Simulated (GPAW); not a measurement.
A 8-layer slab of Au(100): work function by functional and basis. The cell holds 8 atoms: 8 Au. Its edges and angles: a = 2.885 Å, b = 2.885 Å, c = 30.280 Å, α = 90.0°, β = 90.0°, γ = 90.0°. Vacuum lies along c. The calculation used GPAW, PAW setups; slab in vacuum (and 2 further levels or steps) in GPAW 26.7.0, with mode pw, cutoff 400 eV, PBE, k mesh (11, 11), fermi-dirac smearing, smearing width 0.1 eV, nbands 160, dipole on, probe 5.8 Å in one of its runs. The work function, upper and lower face is 5.143 and 5.092 eV and the dipole along the normal is -0.00303 e Å. It took 9 runs, 72 min in all on 1 thread of Intel Xeon 6975P-C (Granite Rapids), shared host (the runs of this entry). With plane waves and PBE the work function is 5.14 eV on the upper face and 5.09 eV on the lower. The two faces differ by 0.051 eV, the step that the slab's dipole makes (e p/(ε0 A) gives 0.066 eV), so the dipole layer is needed. The lowest atoms were held at bulk positions, which alone makes the faces unlike. The measured value for this face is 5.22 eV (as compiled in "Properties of real metallic surfaces: Effects of density functional semilocality and van der Waals nonlocality", 2017, arxiv:1702.08515); the relaxed upper face lies 0.077 eV under it with PBE, and PBE comes nearest (5.14 eV). Measured work functions scatter by a tenth of an eV or more between methods. The clean face reconstructs (W and Mo (100) only when cold), while this slab is an unreconstructed 1×1 cell, so the two are not the same surface. The in-plane lattice was kept as typed, which isn't the functional's own and leaves some strain; spin-orbit coupling and temperature are left out.

[Hosts, paths, dates, database ids (printed as entryN), source tags and the programs' standing remarks are cut or masked in the printed files.]
